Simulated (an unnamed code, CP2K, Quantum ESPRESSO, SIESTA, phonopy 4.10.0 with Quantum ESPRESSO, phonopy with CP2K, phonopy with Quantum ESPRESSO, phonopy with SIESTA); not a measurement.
**TlCl (Pm-3m): phonons from several programs**

Wanted: supercells of TlCl (Pm-3m) of one size, with several sources of forces.

Method: DFT PBE, plane waves, GBRV ultrasoft pseudopotentials (first level), in Quantum ESPRESSO 7.5.

The database entry behind the starting cell differs from later determinations by our own check (0.1 to 0.3 % short, probably kX units), so it need not match the best structure at ambient conditions.

**1. The structure**

It takes space group Pm-3m (No. 221, cubic). Conventional cell: a = 3.834 Å, b = 3.834 Å, c = 3.834 Å, α = 90.00°, β = 90.00°, γ = 90.00°. Nearest to Tl lie 8 Cl at 3.32 Å. Nearest to Cl lie 8 Tl at 3.32 Å. Farther neighbours and most contacts between anions are not listed.

**2. A first look**

A cheap run with smearing and empty bands tells whether the crystal has a gap, which sets the smearing width and the k meshes later on.

This step: DFT PBE, scalar-relativistic, plane waves, PAW; PAW set soft_1 (unnamed code).

input.yaml reads:

```yaml
crystal:
  lattice:
    - [3.834, 0.0, 0.0]
    - [0.0, 3.834, 0.0]
    - [0.0, 0.0, 3.834]
  atoms:
    - { symbol: Tl, position: [0.0, 0.0, 0.0] }
    - { symbol: Cl, position: [0.5, 0.5, 0.5] }
kpoints:
  mp_grid: { grid: [6, 6, 6] }
hamiltonian:
  xc: pbe
  pseudopotentials: { kind: paw, paw: { folder: soft_1 } }
scf:
  occupations: { method: gaussian, width: 0.1 }
output:
  forces: true
  stress: true
  eigenvalues: true
```

Command:

```bash
$ dft run input.yaml --threads 4 --pin off --max-ram 9216MiB --backend cpu --events-out ev --progress --plain --runs-dir out
```

Numbers of over 12 decimals in the logs are rounded to 6 here.

The program printed:

```text
Engine: dft, x86_64-unknown-linux-gnu
Pseudopotentials: kind: paw
Pseudopotential: Tl, paw, valence charge 13, recommended cutoff 420 eV (normal), soft_1/Tl.paw
Pseudopotential: Cl, paw, valence charge 7, recommended cutoff 420 eV (normal), soft_1/Cl.paw
Functional definition: PBE
  parameter kappa = 0.804
  parameter beta = 0.066725
  exchange = pbe_x(kappa = kappa, mu = beta*pi^2/3)
  correlation = pbe_c(beta = beta)
Crystal: 2 atoms, lattice volume = 56.358 Å³
Basis set: ecut = 420 eV, 1141 PW (Γ), exchange–correlation on 54×54×54 points (8 copies of the dense FFT grid, shifted against one another)
Bands: 14, of which v1, the nominal top of the filled ones, is band 10 counted from 1 (9 counted from 0)
Symmetry: 48 space group operations
Space group: Pm-3m (ITA 221), of the structure as read, at distance tolerance 3.8e-5 Å
k-points: 20 of 216
[...]
E_aug_tail   = 0.000064  (compensation charges beyond the density's cutoff)
  E_ewald      = -1435.613851
  E_smearing   = -0.000000  (= −TS)
  E_closure    = 0.000000  (closes the sum)
  Σ components = -12527.771307   (vs F -12527.771307, Δ=0.00e0)
--- Forces (eV/Å), atoms counted from 1 ---
  atom   1  Tl    -0.00000000    -0.00000000    -0.00000000
  atom   2  Cl     0.00000000    -0.00000000     0.00000000
  max |Σ_I F_I| component: 6.80e-30 eV/Å
--- Stress (GPa, compression-positive) ---
        1.294755       0.000000       0.000000
        0.000000       1.294755       0.000000
        0.000000       0.000000       1.294755
  P = ⅓ Tr σ = 1.2948 GPa (12.948 kbar)
--- Band table (eV; the first three rows and the last of 20) ---
  k-point 0: bands = [... 6 lower, 0.7454, 3.7745, 3.7745, 3.7745, 13.0984, 13.0984, 13.1280, 13.1280]
  k-point 1: bands = [... 6 lower, 0.5051, 3.8763, 3.8763, 4.0022, 10.9482, 12.8068, 12.8068, 13.2637]
  k-point 2: bands = [... 6 lower, 0.0621, 4.0916, 4.0916, 4.6620, 8.6418, 12.1724, 12.1724, 13.6996]
  k-point 19: bands = [... 6 lower, 3.1451, 3.2845, 3.2845, 3.2845, 7.8429, 7.8429, 7.8429, 18.1406]
[key lines of the parts left out:]
SCF converged after 7 iterations
Free energy (F): -12527.771307 eV
Fermi energy:    6.344550 eV
```

Run time: 0.48 s. Hardware: 4 threads of Intel Xeon Platinum 8223CL at 3.00GHz (Skylake/Cascade Lake), shared host; peak memory 0.35 GiB; 1.3 s of CPU time.

Worked out from the results:

| Item | Value |
| --- | --- |
| pressure | 1.295 GPa |
| gap on the k-mesh | 2.082 eV |
| volume per atom | 28.18 Å³ |

A gap of 2.1 eV opens on this mesh, so the crystal is taken as an insulator; the start stands at 1.3 GPa.

**3. Relaxing the cell, Quantum ESPRESSO PBE**

A level has its own equilibrium cell, which is sought here; levels that aren't relaxed below take the first one's cell. Plane waves with GBRV ultrasoft potentials: the basis doesn't move with the atoms and converges with the cutoff.

This step: DFT PBE, plane waves, GBRV ultrasoft pseudopotentials (Quantum ESPRESSO 7.5).

relax.py reads:

```python
import os
import numpy as np
from ase.io import read, write
from ase.calculators.espresso import Espresso, EspressoProfile
from ase.constraints import FixSymmetry
from ase.optimize import BFGS
from ase.filters import FrechetCellFilter

def calculator(label):
    return Espresso(profile=EspressoProfile(command='mpirun -n 4 pw.x -nk 4', pseudo_dir=os.path.abspath('pseudo')), directory=label,
                    pseudopotentials={'Tl': 'Tl.upf', 'Cl': 'Cl.upf'}, kpts=(6, 6, 6),
                    input_data=dict(ecutwfc=54.0, ecutrho=324.0, occupations='smearing', smearing='gaussian', degauss=0.002, conv_thr=1e-10,
                                    mixing_beta=0.7, electron_maxstep=200, tprnfor=True, tstress=True))

atoms = read('POSCAR')
atoms.set_constraint(FixSymmetry(atoms, symprec=1e-3))
atoms.calc = calculator('relax')
opt = BFGS(FrechetCellFilter(atoms), trajectory='relax.traj')
if not opt.run(fmax=0.002, steps=80):
    raise RuntimeError('relaxation not converged')
print('cell', atoms.cell.cellpar().round(4), 'volume per atom', round(atoms.get_volume() / len(atoms), 4))
```

POSCAR reads:

```
Tl Cl
 1.0000000000000000
     3.8340000000000001    0.0000000000000000    0.0000000000000000
     0.0000000000000000    3.8340000000000001    0.0000000000000000
     0.0000000000000000    0.0000000000000000    3.8340000000000001
 Tl  Cl 
   1   1
Direct
  0.0000000000000000  0.0000000000000000  0.0000000000000000
  0.5000000000000000  0.5000000000000000  0.5000000000000000
```

Command:

```bash
$ python relax.py
```

The program printed:

```text
[clock times left out]
Step          Energy          fmax
BFGS:    0    -2427.272446        0.191148
BFGS:    1    -2427.274159        0.171799
BFGS:    2    -2427.283102        0.007921
BFGS:    3    -2427.283229        0.001214
cell [ 3.8883  3.8883  3.8883 90.     90.     90.    ] volume per atom 29.3943
```

The steps of the relaxation:

| step | energy less that of the first step (eV) | volume (Å³) |
| --- | --- | --- |
| 1 | 0.0000 | 56.36 |
| 2 | -0.0017 | 56.59 |
| 3 | -0.0107 | 58.69 |
| 4 | -0.0108 | 58.79 |

| conventional cell, symmetrised | before | after | change |
| --- | --- | --- | --- |
| a (Å) | 3.834 | 3.888 | +1.4 % |
| b (Å) | 3.834 | 3.888 | +1.4 % |
| c (Å) | 3.834 | 3.888 | +1.4 % |
| volume (Å³/atom) | 28.18 | 29.39 | +4.3 % |

Final coordinates:

```
Tl Cl
1.0
     3.88834    0.00000    0.00000
     0.00000    3.88834    0.00000
     0.00000    0.00000    3.88834
Tl Cl
1 1
Direct
  0.00000 0.00000 0.00000
  0.50000 0.50000 0.50000
```

Worked out from the results:

| Property | Result |
| --- | --- |
| volume per atom | 29.39 Å³ |

The cutoff is raised for this step, since the stress converges more slowly than the forces and a low one would shrink the cell.

**4. Forces on displaced supercells, Quantum ESPRESSO PBE (own cell)**

Moving one atom of a 2×2×2 supercell by 0.02 Å and reading all forces gives a row of force constants; symmetry keeps the number of cells small.

forces.py reads:

```python
import os
import numpy as np
from ase.io import read, write
from ase.calculators.espresso import Espresso, EspressoProfile
from glob import glob

def calculator(label):
    return Espresso(profile=EspressoProfile(command='mpirun -n 4 pw.x -nk 4', pseudo_dir=os.path.abspath('pseudo')), directory=label,
                    pseudopotentials={'Tl': 'Tl.upf', 'Cl': 'Cl.upf'}, kpts=(3, 3, 3),
                    input_data=dict(ecutwfc=40.0, ecutrho=240.0, occupations='smearing', smearing='gaussian', degauss=0.002, conv_thr=1e-10,
                                    mixing_beta=0.7, electron_maxstep=200, tprnfor=True, tstress=False))

forces = []
for name in sorted(glob('POSCAR-*')):
    atoms = read(name, format='vasp')
    atoms.calc = calculator(name.replace('POSCAR', 'disp'))
    forces.append(atoms.get_forces())
    print(name, 'energy', round(atoms.get_potential_energy(), 6), 'eV  largest force', round(float(abs(forces[-1]).max()), 5), 'eV/A', flush=True)
np.save('forces.npy', np.array(forces))
```

POSCAR reads:

```
Tl Cl
 1.0000000000000000
     3.8883412999999987    0.0000000000000000    0.0000000000000000
     0.0000000000000000    3.8883412999999987    0.0000000000000000
     0.0000000000000000    0.0000000000000000    3.8883412999999987
 Tl  Cl 
   1   1
Direct
  0.0000000000000000  0.0000000000000000  0.0000000000000000
  0.4999999999999999  0.4999999999999999  0.4999999999999999
```

displace.py reads:

```python
import phonopy
from phonopy.interface.calculator import read_crystal_structure, write_supercells_with_displacements

cell, info = read_crystal_structure('POSCAR', interface_mode='vasp')
ph = phonopy.Phonopy(cell, supercell_matrix=[2, 2, 2], primitive_matrix='P')
ph.generate_displacements(distance=0.02)
write_supercells_with_displacements('vasp', ph.supercell, ph.supercells_with_displacements)
ph.save('phonopy_disp.yaml')
print(len(ph.supercells_with_displacements), 'displaced supercells of', len(ph.supercell), 'atoms')
```

Command:

```bash
$ python displace.py
$ python forces.py
```

The program printed:

```text
POSCAR-001 energy -19417.981984 eV  largest force 0.01806 eV/A
POSCAR-002 energy -19417.98216 eV  largest force 0.02096 eV/A
```

The largest force components lie between 0.018 and 0.021 eV/Å. The forces are taken at 40 Ry, well under the cutoff of the relaxation, so they carry a larger basis error.

**5. From forces to phonons, Quantum ESPRESSO PBE (own cell)**

Forces over shifts give the constants, symmetry fills in the rest, and the drift of the forces is removed so that the acoustic modes vanish at Γ. Only wavevectors that fit the supercell are exact.

phonons.py reads:

```python
import numpy as np
import phonopy

ph = phonopy.load('phonopy_disp.yaml', produce_fc=False, is_nac=False)
f = np.load('forces.npy')
ph.forces = f - f.mean(axis=1, keepdims=True)
ph.produce_force_constants()
ph.symmetrize_force_constants()
ph.run_mesh([2, 2, 2], is_gamma_center=True)
for q, w, x in zip(ph.mesh.qpoints, ph.mesh.weights, ph.mesh.frequencies):
    print('q', np.round(q, 4), 'weight', w, 'THz', np.round(x, 3))
ph.run_mesh([15, 15, 15], is_gamma_center=True)
ph.run_thermal_properties(temperatures=[100, 300], cutoff_frequency=0.05)
for t, F, S, C in zip(*ph.thermal_properties.thermal_properties):
    print(f'T {t:.0f} K  F {F:.3f} kJ/mol  S {S:.3f} J/K/mol  Cv {C:.3f} J/K/mol')
```

Command:

```bash
$ python phonons.py
```

The program printed:

```text
q [0. 0. 0.] weight 1 THz [-0.    -0.     0.     0.788  0.788  0.788]
q [-0.5  0.   0. ] weight 3 THz [0.186 0.186 1.998 2.077 2.077 4.684]
q [-0.5 -0.5  0. ] weight 3 THz [-0.417  1.255  1.255  1.415  2.408  2.408]
q [-0.5 -0.5 -0.5] weight 1 THz [1.215 1.215 1.215 3.626 3.626 3.626]
T 100 K  F -1.494 kJ/mol  S 67.314 J/K/mol  Cv 44.886 J/K/mol
T 300 K  F -20.993 kJ/mol  S 118.938 J/K/mol  Cv 48.082 J/K/mol
```

Numbers from this step:

* share of modes beyond 3i cm⁻¹ on the dense interpolated mesh: 0.0249
* lowest frequency on the path: -13.91 cm⁻¹
* highest optical zone-centre mode (no LO-TO term): 26.27 cm⁻¹
* lowest optical zone-centre mode: 26.27 cm⁻¹
* lowest mode on the q mesh (acoustic ones at the zone centre apart): -13.91 cm⁻¹

No LO-TO term; unit eigenvectors of the mass-weighted matrix. The modes at Γ (shares of kinetic energy by element, %):

| mode | frequency (cm⁻¹) | symmetry | Tl % | Cl % |
| --- | --- | --- | --- | --- |
| 1 | 0.0 | T1u | 85 | 15 |
| 2 | 0.0 | T1u | 85 | 15 |
| 3 | 0.0 | T1u | 85 | 15 |
| 4 | 26.3 | T1u | 15 | 85 |
| 5 | 26.3 | T1u | 15 | 85 |
| 6 | 26.3 | T1u | 15 | 85 |

Displacements in mode 4 (26.3 cm⁻¹), the largest set to 1:
```
Tl1  0.00  0.00 -0.17
Cl2  0.00  0.00  1.00
```

Frequencies (cm⁻¹) at each irreducible wavevector; negative means imaginary. Frequencies by wavevector:

| q (fractions) | star | mode 1 | mode 2 | mode 3 | mode 4 | mode 5 | mode 6 |
| --- | --- | --- | --- | --- | --- | --- | --- |
| 0 0 0 | 1 | 0 | 0 | 0 | 26.27 | 26.27 | 26.27 |
| -0.5 0 0 | 3 | 6.22 | 6.22 | 66.63 | 69.28 | 69.28 | 156.2 |
| -0.5 -0.5 0 | 3 | -13.91 | 41.86 | 41.86 | 47.2 | 80.31 | 80.31 |
| -0.5 -0.5 -0.5 | 1 | 40.52 | 40.52 | 40.52 | 121 | 121 | 121 |

Phonopy, no LO-TO term. Phonon branches along the path, in cm⁻¹:

| point | branch 1 | branch 2 | branch 3 | branch 4 | branch 5 | branch 6 |
| --- | --- | --- | --- | --- | --- | --- |
| Γ | 0 | 0 | 0 | 26 | 26 | 26 |
| halfway | 8 | 8 | 48 | 52 | 52 | 112 |
| X | 6 | 6 | 67 | 69 | 69 | 156 |
| halfway | -9 | 30 | 56 | 59 | 75 | 124 |
| M | -14 | 42 | 42 | 47 | 80 | 80 |
| halfway | -3 | 40 | 40 | 56 | 95 | 95 |
| Γ | 0 | 0 | 0 | 26 | 26 | 26 |
| halfway | 35 | 35 | 35 | 90 | 90 | 90 |
| R | 40 | 40 | 40 | 121 | 121 | 121 |
| halfway | 28 | 28 | 49 | 84 | 84 | 114 |
| X | 6 | 6 | 67 | 69 | 69 | 156 |
| jump to R | 40 | 40 | 40 | 121 | 121 | 121 |
| halfway | 27 | 41 | 41 | 92 | 103 | 103 |
| M | -14 | 42 | 42 | 47 | 80 | 80 |

The phonon branches as a text plot (rows in cm⁻¹):

```
    153 |      ***                                      **
    146 |     *   *                                    *
    138 |
    131 |          *                                  *
    124 |    *                                 *     *
    117 |           *                         * *   *     **
    110 |   *                               **   ***       **
    103 |            *                     *      *         **
     96 |                  **            **
     89 |             *  **  *          *          *         **
     82 |  *          ***     *        *            *          **
     75 |          ***                *              **       *
     68 |     *****            *     *                 ***
     61 |    **   **                                  **
     53 |   **      **   *****      *                *         *
     46 | * *        **** *   * *                 ***           *
     39 |  *         ***** *** *         *********        *******
     32 |***        *         * ** *  ***         **        *
     25 |*         *           * **  *              **       *
     18 | *       *             *   *                 *       *
     11 |* ***   *               * *                   **
      4 |**   *****          *****                       *
     -3 |                         *
    -10 |          **********                                  **
         Γ      X      M          Γ            R        X|R     M
```

The phonon density of states has structure finer than the step of the table below, so its rows give means over 5 cm⁻¹, whole bins alone (the curve runs from -23.7 to 170 cm⁻¹). Peaks (cm⁻¹: height): Cl 68.9: 0.0804, 79.9: 0.0544, 89.6: 0.0512, 104.2: 0.0460; Tl 40.9: 0.0974.

Phonopy on the run's constants, 15x15x15 mesh, Gaussian sigma 2.0 cm-1. The phonon density of states by wavenumber; means over each step; values in 1/cm⁻¹/cell:

| wavenumber (cm⁻¹) | Cl | Tl |
| --- | --- | --- |
| -20 | 0 | 5.7e-5 |
| -15 | 0 | 0.00318 |
| -10 | 0 | 0.0133 |
| -5 | 5.1e-6 | 0.0122 |
| 0 | 3.6e-5 | 0.00769 |
| 5 | 1.5e-4 | 0.0249 |
| 10 | 1.1e-4 | 0.0416 |
| 15 | 1.4e-4 | 0.0456 |
| 20 | 4.5e-5 | 0.0406 |
| 25 | 3.0e-4 | 0.0504 |
| 30 | 9.9e-4 | 0.0529 |
| 35 | 0.00131 | 0.0670 |
| 40 | 0.00290 | 0.0915 |
| 45 | 0.00682 | 0.0640 |
| 50 | 0.0120 | 0.0370 |
| 55 | 0.0262 | 0.0248 |
| 60 | 0.0356 | 0.0157 |
| 65 | 0.0474 | 0.00653 |
| 70 | 0.0626 | 6.2e-4 |
| 75 | 0.0323 | 4.7e-5 |
| 80 | 0.0505 | 4.0e-5 |
| 85 | 0.0408 | 3.1e-5 |
| 90 | 0.0478 | 2.5e-5 |
| 95 | 0.0406 | 1.5e-5 |
| 100 | 0.0358 | 1.0e-5 |
| 105 | 0.0435 | 1.0e-5 |
| 110 | 0.0308 | 2.0e-6 |
| 115 | 0.0260 | 0 |
| 120 | 0.0148 | 0 |
| 125 | 0.00865 | 0 |
| 130 | 0.00982 | 0 |
| 135 | 0.00740 | 0 |
| 140 | 0.00497 | 0 |
| 145 | 0.00531 | 0 |
| 150 | 0.00283 | 0 |
| 155 | 0.00134 | 0 |
| 160 | 8.3e-5 | 0 |
| 165 | 0 | 0 |

The thermal lines of the log leave the imaginary modes out and are not taken as results.

The lowest mode on the 2×2×2 mesh, acoustic ones at Γ apart, is imaginary, 14i cm⁻¹.

**6. Relaxing the cell, CP2K PBE DZVP-MOLOPT-SR-GTH**

A level has its own equilibrium cell, which is sought here; levels that aren't relaxed below take the first one's cell. Gaussian orbitals (DZVP-MOLOPT-SR-GTH) carry the states and a plane-wave grid the density; both limit the forces.

This step: DFT PBE, Gaussian and plane waves, DZVP-MOLOPT-SR-GTH basis, GTH pseudopotentials (CP2K 2026.2).

relax.py reads:

```python
import os
import numpy as np
from ase.io import read, write
from ase.units import Rydberg
from ase.calculators.cp2k import CP2K
from ase.constraints import FixSymmetry
from ase.optimize import BFGS
from ase.filters import FrechetCellFilter

INP = '''&FORCE_EVAL
 &DFT
  &XC
   &XC_FUNCTIONAL PBE
   &END
  &END
  &MGRID
   REL_CUTOFF 60
  &END
  &QS
   EPS_DEFAULT 1E-12
  &END
  &KPOINTS
   SCHEME MONKHORST-PACK 6 6 6
   GAMMA_CENTERED T
  &END
  &SCF
   EPS_SCF 2E-8
   SCF_GUESS ATOMIC
   ADDED_MOS 8
   &DIAGONALIZATION
   &END
   &MIXING
    METHOD BROYDEN_MIXING
    ALPHA 0.2
    NBUFFER 10
   &END
   &SMEAR
    METHOD FERMI_DIRAC
    ELECTRONIC_TEMPERATURE 300
   &END
  &END
 &END
&END'''

def calculator(label):
    return CP2K(command='mpirun -n 4 cp2k.psmp -s', label=label, xc=None, basis_set='DZVP-MOLOPT-SR-GTH', basis_set_file='BASIS_MOLOPT',
                potential_file='GTH_POTENTIALS', pseudo_potential='GTH-PBE', cutoff=800 * Rydberg, max_scf=200,
                stress_tensor=True, print_level='MEDIUM', inp=INP)

atoms = read('POSCAR')
atoms.set_constraint(FixSymmetry(atoms, symprec=1e-3))
atoms.calc = calculator('relax')
opt = BFGS(FrechetCellFilter(atoms), trajectory='relax.traj')
if not opt.run(fmax=0.002, steps=80):
    raise RuntimeError('relaxation not converged')
print('cell', atoms.cell.cellpar().round(4), 'volume per atom', round(atoms.get_volume() / len(atoms), 4))
```

POSCAR is that of step 4.

Command:

```bash
$ python relax.py
```

The program printed:

```text
[clock times left out]
Step          Energy          fmax
BFGS:    0    -1767.387036        0.066281
BFGS:    1    -1767.387215        0.059977
BFGS:    2    -1767.388039        0.001365
cell [ 3.9077  3.9077  3.9077 90.     90.     90.    ] volume per atom 29.8365
```

Relaxation path:

| step | energy less that of the first step (eV) | volume (Å³) |
| --- | --- | --- |
| 1 | 0.0000 | 58.79 |
| 2 | -0.0002 | 58.87 |
| 3 | -0.0010 | 59.67 |

| conventional cell, symmetrised | before | after | change |
| --- | --- | --- | --- |
| a (Å) | 3.888 | 3.908 | +0.5 % |
| b (Å) | 3.888 | 3.908 | +0.5 % |
| c (Å) | 3.888 | 3.908 | +0.5 % |
| volume (Å³/atom) | 29.39 | 29.84 | +1.5 % |

The relaxed structure:

```cif
data_structure
_symmetry_space_group_name_H-M 'P 1'
_symmetry_Int_Tables_number 1
_cell_length_a 3.9077
_cell_length_b 3.9077
_cell_length_c 3.9077
_cell_angle_alpha 90.000
_cell_angle_beta 90.000
_cell_angle_gamma 90.000
_cell_volume 59.67
loop_
_atom_site_label
_atom_site_type_symbol
_atom_site_fract_x
_atom_site_fract_y
_atom_site_fract_z
_atom_site_occupancy
Tl1 Tl 0.00000 0.00000 0.00000 1
Cl2 Cl 0.50000 0.50000 0.50000 1
```

Worked out from the results:

| Item | Value |
| --- | --- |
| volume per atom | 29.84 Å³ |

Its volume is 1.5 % above that of the first level.

**7. Displaced cells, CP2K PBE DZVP-MOLOPT-SR-GTH (own cell)**

forces.py reads:

```python
import os
import numpy as np
from ase.io import read, write
from ase.units import Rydberg
from ase.calculators.cp2k import CP2K
from glob import glob

INP = '''&FORCE_EVAL
 &DFT
  &XC
   &XC_FUNCTIONAL PBE
   &END
  &END
  &MGRID
   REL_CUTOFF 60
  &END
  &QS
   EPS_DEFAULT 1E-12
  &END
  &KPOINTS
   SCHEME MONKHORST-PACK 2 2 2
   GAMMA_CENTERED T
  &END
  &SCF
   EPS_SCF 2E-8
   SCF_GUESS ATOMIC
   ADDED_MOS 32
   &DIAGONALIZATION
   &END
   &MIXING
    METHOD BROYDEN_MIXING
    ALPHA 0.2
    NBUFFER 10
   &END
   &SMEAR
    METHOD FERMI_DIRAC
    ELECTRONIC_TEMPERATURE 300
   &END
  &END
 &END
&END'''

def calculator(label):
    return CP2K(command='mpirun -n 4 cp2k.psmp -s', label=label, xc=None, basis_set='DZVP-MOLOPT-SR-GTH', basis_set_file='BASIS_MOLOPT',
                potential_file='GTH_POTENTIALS', pseudo_potential='GTH-PBE', cutoff=800 * Rydberg, max_scf=200,
                stress_tensor=False, print_level='MEDIUM', inp=INP)

forces = []
for name in sorted(glob('POSCAR-*')):
    atoms = read(name, format='vasp')
    atoms.calc = calculator(name.replace('POSCAR', 'disp'))
    forces.append(atoms.get_forces())
    print(name, 'energy', round(atoms.get_potential_energy(), 6), 'eV  largest force', round(float(abs(forces[-1]).max()), 5), 'eV/A', flush=True)
    atoms.calc.close()
np.save('forces.npy', np.array(forces))
```

POSCAR reads:

```
Tl Cl
 1.0000000000000000
     3.9077446000000000    0.0000000000000000    0.0000000000000000
     0.0000000000000000    3.9077446000000000    0.0000000000000000
     0.0000000000000000    0.0000000000000000    3.9077446000000000
 Tl  Cl 
   1   1
Direct
  0.0000000000000000  0.0000000000000000  0.0000000000000000
  0.5000000000000000  0.5000000000000000  0.5000000000000000
```

displace.py is that of step 4.

Command:

```bash
$ python displace.py
$ python forces.py
```

The program printed:

```text
POSCAR-001 energy -14139.058409 eV  largest force 0.01891 eV/A
POSCAR-002 energy -14139.058392 eV  largest force 0.0206 eV/A
```

Worked out from the results:

```
net force left over, by displaced cell : 0, 0 eV/Å
```

The largest force components lie between 0.019 and 0.021 eV/Å.

[end of part 1 of 2]

[Host names and launcher messages were left out of these logs when they were recorded.]

[Logs are printed without paths, hosts, clocks, repeated set-up lines and the standing remarks that a program may print on its own settings, such as how far it seeks lower states.]

[Hosts, paths, dates, database ids (printed as entryN), source tags and the programs' standing remarks are cut or masked in the printed files.]
